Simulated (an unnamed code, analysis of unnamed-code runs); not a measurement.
Entries from a set of simulations; values are calculated unless marked as measured.

```
NbPO5 (P4/nmm), nudged elastic band: H turning about O (q = +1)
1.0
     0.00000    6.44834    4.07304
     6.44834    0.00000    4.07304
     6.44834    6.44834    0.00000
Nb P O H
4 4 20 1
Direct
  0.35207 0.85174 0.65300
  0.85502 0.35243 0.15020
  0.14566 0.64641 0.36032
  0.61845 0.11814 0.88895
  0.24086 0.24421 0.76038
  0.75275 0.75013 0.25731
  0.24889 0.24962 0.25764
  0.74290 0.74189 0.76222
  0.25572 0.44586 0.54808
  0.76164 0.94500 0.04590
  0.43655 0.25586 0.76298
  0.95370 0.77471 0.24736
  0.36543 0.86755 0.13226
  0.84288 0.35845 0.60990
  0.13556 0.63812 0.86715
  0.63709 0.14105 0.37295
  0.25239 0.46223 0.24068
  0.74622 0.95249 0.74744
  0.46241 0.25059 0.05736
  0.95428 0.74073 0.56336
  0.02845 0.24282 0.95714
  0.54080 0.74718 0.45382
  0.05347 0.23362 0.25734
  0.54486 0.72768 0.76477
  0.23510 0.04953 0.46570
  0.72814 0.54571 0.97363
  0.23753 0.03585 0.77331
  0.75590 0.53388 0.27876
  0.83408 0.38729 0.49311
# method: plane-wave PAW DFT, PBEsol; relaxation of all atoms of a defect supercell at fixed charge in a uniform background (and 2 further levels or steps)
# program: unnamed code
# settings of one run: cutoff 420 eV, 1×1×1 k-mesh, hop length ideal 1.37733 Å
# cost: 4 runs, 3.5 min in all on 4 threads of AMD EPYC 7R13 (Zen 3), shared host (the runs of this entry)
# notes: The cell carries charge +1 in a uniform background. One k-point samples the zone, so gaps and level spacings can miss the band edges. In at least one step between neighbouring images a covalent bond changes partner or an atom goes far. The images sample such a step coarsely, so the top may lie higher.
# barrier forward: 0.12 eV (in doubt, see below)
# barrier backward: 0.12 eV
# end less start: 0.00 eV
# hop length: 2.81 Å
# band iterations, as the log counts them: 21
```

[Logs are printed without paths, hosts, clocks, repeated set-up lines and the standing remarks that a program may print on its own settings, such as how far it seeks lower states.]

[Hosts, paths, dates, database ids (printed as entryN), source tags and the programs' standing remarks are cut or masked in the printed files.]
